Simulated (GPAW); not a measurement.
# Collinear magnetic orders of GdCu2 with GPAW, part 2 of 2

A self-consistent run ends on one state, which hangs on the start. Several orders of GdCu2 are started in GPAW and their energies compared.

GPAW 26.7.0; PBE with U = 6 eV on Gd f; plane waves with GPAW's PAW setups, scalar-relativistic.

So far. Step 2 (Run 1 (ferro ++)): After 16 cycles the largest moment stands at 7.01 μB.

## (3) Run 2 (antiferro q=(0,1/2,1/2) +-+-)

An opposed order shows whether the pairs that it reverses prefer unlike signs.

This order needs a doubled cell of 12 atoms. Its mesh is chosen so that both cells sample the same points.

Contents of order2.py:

```python
import json
import numpy as np
from ase import Atoms
from ase.parallel import paropen, parprint
from gpaw import GPAW

atoms = Atoms(['Gd', 'Gd', 'Gd', 'Gd', 'Cu', 'Cu', 'Cu', 'Cu', 'Cu', 'Cu', 'Cu', 'Cu'],
    cell=[[-2.15172484, 3.44115697, 3.63666221],
         [4.30344967, -6.88231393, 7.27332442],
         [4.30344967, 0.0, 0.0]],
    scaled_positions=[[0.7066358, 0.1033179, 0.75],
         [0.7066358, 0.6033179, 0.75],
         [0.2933642, 0.8966821, 0.25],
         [0.2933642, 0.3966821, 0.25],
         [0.88900312, 0.89050751, 0.55399405],
         [0.88900312, 0.39050751, 0.55399405],
         [0.11099688, 0.10949249, 0.44600595],
         [0.11099688, 0.60949249, 0.44600595],
         [0.71898498, 0.30549844, 0.05399405],
         [0.71898498, 0.80549844, 0.05399405],
         [0.28101502, 0.69450156, 0.94600595],
         [0.28101502, 0.19450156, 0.94600595]],
    pbc=True,
    magmoms=[7.0, -7.0, 7.0, -7.0, 0.0, 0.0, 0.0, 0.0, 0.0, 0.0, 0.0, 0.0])
atoms.calc = GPAW(mode={'name': 'pw', 'ecut': 700},
    xc='PBE',
    kpts={'size': (8, 4, 8), 'gamma': True},
    occupations={'name': 'fermi-dirac', 'width': 0.05},
    convergence={'density': 1e-05, 'energy': 1e-05},
    maxiter=200,
    setups={'Gd': ':f,6.0'},
    symmetry={'tolerance': 1e-4},
    txt='order2.txt')
e = atoms.get_potential_energy(force_consistent=True)
res = {'free_energy': e, 'energy_sigma0': atoms.get_potential_energy(), 'fermi_energy': atoms.calc.get_fermi_level()}
res['moments'] = atoms.get_magnetic_moments().tolist()
res['total'] = atoms.get_magnetic_moment()
parprint('site moments (muB):', np.round(res['moments'], 3))
parprint(f"total moment: {res['total']:.3f} muB")
parprint(f'free energy: {e:.6f} eV')
atoms.calc.write('order2.gpw')
with paropen('results.json', 'w') as f:
    json.dump(res, f)
```

Command:

```
OMP_NUM_THREADS=1 mpirun -n 8 gpaw python order2.py > order2.log
```

What it wrote:

```text
site moments (muB): [ 6.998e+00 -6.998e+00  6.998e+00 -6.998e+00 -3.000e-03  3.000e-03
 -3.000e-03  3.000e-03  3.000e-03 -3.000e-03  3.000e-03 -3.000e-03]
total moment: 0.000 muB
free energy: -87.017501 eV

--- order2.txt ---
Input parameters:
  mode=PW(ecut=700),
  convergence={'density': 1e-05, 'energy': 1e-05},
  kpts=MonkhorstPack(size=(8, 4, 8), gamma=True),
  maxiter=200,
  occupations=Occupations(name='fermi-dirac', width=0.05),
  setups={'Gd': ':f,6.0'},
  symmetry=Symmetry(tolerance=0.0001),
  xc=XC(name='PBE')

Diagonalizing LCAO Hamiltonian
Converting LCAO to pw mode

                   Cu
              Cu
                Cu  Gd
           Cu
                 GGd
                        Cu
               Gd  Cu
                     Cu
                Cu

Atoms  # Å, Bohr magnetons
|    | symbol |         x |         y |        z |    initial magnetic moments |
|----|--------|-----------|-----------|----------|-----------------------------|
|  0 |     Gd |  2.151725 |  1.720578 | 3.321260 | ( 0.0000,  0.0000,  7.0000) |
|  1 |     Gd |  4.303450 | -1.720578 | 6.957923 | ( 0.0000,  0.0000, -7.0000) |
|  2 |     Gd |  4.303450 | -5.161735 | 7.588726 | ( 0.0000,  0.0000,  7.0000) |
|  3 |     Gd |  2.151725 | -1.720578 | 3.952064 | ( 0.0000,  0.0000, -7.0000) |
|  4 |     Cu |  4.303450 | -3.069553 | 9.709954 | ( 0.0000,  0.0000,  0.0000) |
|  5 |     Cu |  2.151725 |  0.371604 | 6.073292 | ( 0.0000,  0.0000,  0.0000) |
|  6 |     Cu |  2.151725 | -0.371604 | 1.200033 | ( 0.0000,  0.0000,  0.0000) |
|  7 |     Cu |  4.303450 | -3.812761 | 4.836695 | ( 0.0000,  0.0000,  0.0000) |
|  8 |     Cu | -0.000000 |  0.371604 | 4.836695 | ( 0.0000,  0.0000,  0.0000) |
|  9 |     Cu |  2.151725 | -3.069553 | 8.473357 | ( 0.0000,  0.0000,  0.0000) |
| 10 |     Cu |  6.455175 | -3.812761 | 6.073292 | ( 0.0000,  0.0000,  0.0000) |
| 11 |     Cu |  4.303450 | -0.371604 | 2.436630 | ( 0.0000,  0.0000,  0.0000) |

Unit cell  # Å
| periodic |         x |         y |        z |   lengths |     angles |
|----------|-----------|-----------|----------|-----------|------------|
|      yes | -2.151725 |  3.441157 | 3.636662 |  5.449476 |  66.743391 |
|      yes |  4.303450 | -6.882314 | 7.273324 | 10.898953 | 113.256609 |
|      yes |  4.303450 |  0.000000 | 0.000000 |  4.303450 |  96.275566 |

Number of symmetries: 2

BZ-sampling:
  Number of BZ points: 256
  Number of IBZ points: 132

  Monkhorst-Pack size: [8, 4, 8]
  Monkhorst-Pack shift: [0.0625, 0.125, 0.0625]

Plane wave coefficients: 9089
Cutoff: 700.0 eV

Spin-components: 2 (collinear spins)
Bands:           100
Projectors:      80
Spin-degeneracy: 1
Datatype:        complex128

Parallelization:
  kpt:    8
  domain: 1
  band:   1

Density:
  Valence electrons: 160.0
  Components: 2
  Grid points: [35 70 27]
  Charge: 0.0  # |e|

Potential:
  Grid points: [35 70 27]

[... setups left out ...]
Reference energy: -1586977.910430  # eV

eigensolver:
  PPCG
  Converge bands: occupied
  niter=2

density mixing:
  MSR1-Mixer
  Pratt-step length: 0.05
  Maximum mixing coefficient: 0.75
  Old densities: 10
  SVD Regularization: 0.005
  Good broyden scale: 1.0
  Trust region scale: 1.0
  Backstep threshold: 4.0
  History deletion threshold: 6.0
  Fourier metric: weight=20.0, sigma=0.015

occupation numbers:
  Fermi-Dirac:
    width: 0.0500  # eV

poisson solver:
  ecut: 5600.0  # eV

xc functional:
  name: PBE with 2 nearest neighbor stencil

convergence criteria:
- Maximum integral of absolute [dens]ity change: 1e-05 electrons / valence electron
- Maximum [total energy] change in last 3 cyles: 1e-05 eV / valence electron
- Maximum integral of absolute [eigenst]ate change: 4e-08 eV^2 / valence electron
maximum number of iterations: 200

SCF iterations
|iter     |      energy | eigst |  dens |  magmom |
|---------|-------------|-------|-------|---------|
|iter:   1|       0s | -113.529808 | +1.31 |       |  +0.0000|
|iter:   2|      63s | -104.117299 | +0.14 | -0.81 |  -0.0000|
|iter:   3|     127s |  -90.214291 | +0.45 | -0.93 |  +0.0000|
|iter:   4|     191s |  -87.839881 | +0.04 | -1.41 |  -0.0000|
|iter:   5|     256s |  -86.894622 | -0.08 | -1.48 |  +0.0000|
|iter:   6|     319s |  -86.998969 | -0.75 | -1.91 |  -0.0000|
|iter:   7|     383s |  -86.989254 | -1.57 | -2.18 |  +0.0000|
|iter:   8|     448s |  -86.989953 | -2.07 | -2.57 |  -0.0000|
|iter:   9|     511s |  -86.989024c| -2.62 | -2.83 |  +0.0000|
|iter:  10|     575s |  -86.989138c| -2.97 | -3.02 |  -0.0000|
|iter:  11|     639s |  -86.989231c| -3.37 | -3.39 |  +0.0000|
|iter:  12|     703s |  -86.989252c| -3.81 | -3.97 |  -0.0000|
|iter:  13|     768s |  -86.989263c| -4.28 | -4.32 |  +0.0000|
|iter:  14|     833s |  -86.989269c| -4.63 | -4.52 |  -0.0000|
|iter:  15|     897s |  -86.989271c| -5.02 | -4.90 |  +0.0000|
|iter:  16|     963s |  -86.989271c| -5.40 | -4.80 |  -0.0000|
|iter:  17|    1030s |  -86.989272c| -5.78 | -5.14c|  +0.0000|
|iter:  18|    1099s |  -86.989272c| -6.16 | -5.54c|  +0.0000|
|iter:  19|    1167s |  -86.989272c| -6.53 | -5.51c|  +0.0000|
|iter:  20|    1233s |  -86.989272c| -6.88 | -6.09c|  +0.0000|
|iter:  21|    1282s |  -86.989272c| -7.39 | -6.29c|  +0.0000|
|iter:  22|    1331s |  -86.989272c| -7.77c| -6.41c|  +0.0000|

Converged in 22 steps
Energy contributions relative to reference atoms: (reference = -1586977.910430)

Energy contributions:
  Kinetic:          45.188994
  Coulomb:         -51.076285
  Zero:             -1.600191
  External:          0.000000
  Xc:              -79.473562
  Entropy:          -0.056457
  Spinorbit:         0.000000
  ----------------------------
  Free energy:     -87.017501
  Extrapolated:    -86.989272

dipole moment: (-0.000010, 0.000005, -0.000017)  # |e|*Ang

Total magnetic moment: (0.000000, 0.000000, 0.000001)

Local magnetic moments
|        x |        y |         z |
|----------|----------|-----------|
| 0.000000 | 0.000000 |  6.998315 |  # Gd   0
| 0.000000 | 0.000000 | -6.998315 |  # Gd   1
| 0.000000 | 0.000000 |  6.998315 |  # Gd   2
| 0.000000 | 0.000000 | -6.998315 |  # Gd   3
| 0.000000 | 0.000000 | -0.002935 |  # Cu   4
| 0.000000 | 0.000000 |  0.002935 |  # Cu   5
| 0.000000 | 0.000000 | -0.002935 |  # Cu   6
| 0.000000 | 0.000000 |  0.002935 |  # Cu   7
| 0.000000 | 0.000000 |  0.002997 |  # Cu   8
| 0.000000 | 0.000000 | -0.002997 |  # Cu   9
| 0.000000 | 0.000000 |  0.002997 |  # Cu  10
| 0.000000 | 0.000000 | -0.002997 |  # Cu  11

Fermi level: 9.076
Eigenvalues  # (at kpt = [0.000, 0.000, 0.000])
| band index |      eig [eV] | occ [0-1] |      eig [eV] | occ [0-1] |
|------------|---------------|-----------|---------------|-----------|
|          0 |       -36.235 |     1.000 |       -36.235 |     1.000 |
|        ... |               |           |               |           |
|         72 |         6.781 |     1.000 |         6.781 |     1.000 |
|         73 |         7.228 |     1.000 |         7.228 |     1.000 |
|         74 |         8.016 |     1.000 |         8.016 |     1.000 |
|         75 |         8.286 |     1.000 |         8.286 |     1.000 |
|         76 |         8.566 |     1.000 |         8.566 |     1.000 |
|         77 |         8.620 |     1.000 |         8.620 |     1.000 |
|         78 |         8.889 |     0.977 |         8.889 |     0.977 |
|         79 |         8.925 |     0.953 |         8.925 |     0.953 |
|         80 |         9.106 |     0.355 |         9.106 |     0.355 |
|         81 |         9.276 |     0.018 |         9.276 |     0.018 |
|         82 |         9.332 |     0.006 |         9.332 |     0.006 |
|         83 |         9.400 |     0.002 |         9.400 |     0.002 |
|         84 |        10.051 |     0.000 |        10.051 |     0.000 |
|         85 |        10.228 |     0.000 |        10.228 |     0.000 |
|         86 |        10.427 |     0.000 |        10.427 |     0.000 |
|         87 |        10.514 |     0.000 |        10.514 |     0.000 |
|        ... |               |           |               |           |
|         99 |        12.844 |     0.000 |        12.806 |     0.000 |

No gap
No difference between direct/indirect transitions
```

Wall time 24 min (8 MPI ranks of Arm Neoverse V2, shared host); peak memory 7.5 GiB; 3.2 h of CPU time.

Spin moment in the augmentation sphere by atom:

```csv
atom,spin moment in the augmentation sphere (μB)
Gd1,7.00
Gd2,-7.00
Gd3,7.00
Gd4,-7.00
Cu5,0.00
Cu6,0.00
Cu7,0.00
Cu8,0.00
Cu9,0.00
Cu10,0.00
Cu11,0.00
Cu12,0.00
```

Numbers from this step:

- magnetization: 0 μB
- final state: antiferromagnetic

It lies 3.63 meV a seeded atom over the first start, and its largest moment is 7.00 μB against 7.01 μB.

## (4) Order 3, typed as no spin polarisation

A run without seeds gives the energy of the state without moments.

Contents of nospin.py:

```python
import json
import numpy as np
from ase import Atoms
from ase.parallel import paropen, parprint
from gpaw import GPAW

atoms = Atoms(['Gd', 'Gd', 'Cu', 'Cu', 'Cu', 'Cu'],
    cell=[[-2.15172484, 3.44115697, 3.63666221],
         [2.15172484, -3.44115697, 3.63666221],
         [2.15172484, 3.44115697, -3.63666221]],
    scaled_positions=[[0.7066358, 0.9566358, 0.75],
         [0.2933642, 0.0433642, 0.25],
         [0.88900312, 0.33500907, 0.55399405],
         [0.11099688, 0.66499093, 0.44600595],
         [0.71898498, 0.66499093, 0.05399405],
         [0.28101502, 0.33500907, 0.94600595]],
    pbc=True)
atoms.calc = GPAW(mode={'name': 'pw', 'ecut': 700},
    xc='PBE',
    kpts={'size': (8, 8, 8), 'gamma': True},
    occupations={'name': 'fermi-dirac', 'width': 0.05},
    convergence={'density': 1e-05, 'energy': 1e-05},
    maxiter=200,
    setups={'Gd': ':f,6.0'},
    symmetry={'tolerance': 1e-4},
    txt='nospin.txt')
e = atoms.get_potential_energy(force_consistent=True)
res = {'free_energy': e, 'energy_sigma0': atoms.get_potential_energy(), 'fermi_energy': atoms.calc.get_fermi_level()}
parprint(f'free energy: {e:.6f} eV')
atoms.calc.write('nospin.gpw')
with paropen('results.json', 'w') as f:
    json.dump(res, f)
```

Command:

```
OMP_NUM_THREADS=1 mpirun -n 8 gpaw python nospin.py > nospin.log
```

What it wrote:

```text
free energy: -20.540681 eV

--- nospin.txt ---
Input parameters:
  mode=PW(ecut=700),
  convergence={'density': 1e-05, 'energy': 1e-05},
  kpts=MonkhorstPack(size=(8, 8, 8), gamma=True),
  maxiter=200,
  occupations=Occupations(name='fermi-dirac', width=0.05),
  setups={'Gd': ':f,6.0'},
  symmetry=Symmetry(tolerance=0.0001),
  xc=XC(name='PBE')

Diagonalizing LCAO Hamiltonian
Converting LCAO to pw mode

        CuCu
[...]
|        ... |               |           |
|         32 |         7.818 |     2.000 |
|         33 |         7.835 |     2.000 |
|         34 |         7.876 |     2.000 |
|         35 |         7.897 |     2.000 |
[...]
|         45 |        12.197 |     0.000 |
|         46 |        12.323 |     0.000 |
|         47 |        12.421 |     0.000 |
|        ... |               |           |
|         51 |        12.870 |     0.000 |

No gap
No difference between direct/indirect transitions

[key lines of the parts left out:]
Free energy:     -20.540681
Converged in 41 steps
dipole moment: (-0.000002, -0.000003, -0.000003)  # |e|*Ang
Fermi level: 8.774
```

The job ended after 6.5 min (8 MPI ranks; peak memory 2.9 GiB; 52 min of CPU time).

This step gave:

| Item | Value |
| --- | --- |
| final state | non-magnetic (no spin polarisation) |

It lies 11488 meV a seeded atom over the first start.

## (5) Ranking

These are free energies at a smearing of 0.05 eV, so its entropy term is in the differences. They are divided by the number of seeded atoms, so that cells of unlike size compare. Wavevectors q in the names are fractions of the reciprocal vectors of the first run's cell.

Orders:

```csv
start,final state,typed order kept,energy over the lowest (meV a seeded atom),largest site moment (μB),net moment (μB a primitive cell),mesh matched,CPU time (s)
ferro ++,ferromagnetic,yes,0,7.01,14.71,yes,2783
"antiferro q=(0,1/2,1/2) +-+-",antiferromagnetic,yes,3.632,6.998,0,yes,11511
no spin polarisation,non-magnetic,-,11488,0,0,yes,3099
```

## (6) Results

```
lowest state found                      : ferromagnetic (typed ferro ++)
largest site moment                     : 7.01 μB
next state                              : antiferromagnetic, 3.63 meV a seeded atom higher
run without spin seeds, over the lowest : 11488 meV a seeded atom
```

**Reading.** The lowest state found is ferromagnetic, reached from the start ferro ++, with moments up to 7.01 μB. The two lowest states lie so close that the mesh, the functional or spin–orbit coupling could swap them. Under a U a spinless open shell is left with part-filled orbitals, which the U penalises, so its energy is no clean measure of what the moments gain. Only 3 starts are shown; other collinear patterns, canted and longer-period orders are not. The f shell is half filled, so the spin-only picture is fair.

[Logs and program files are shortened in this print: banners, set-up blocks, solver, clock and traceback lines can be left out without a mark of their own.]

[Logs are printed without paths, hosts, clocks, repeated set-up lines and the standing remarks that a program may print on its own settings, such as how far it seeks lower states.]

[Hosts, paths, dates, database ids (printed as entryN), source tags and the programs' standing remarks are cut or masked in the printed files.]

[Where a cell is said to come from a database of computed structures, the database is the Materials Project.]
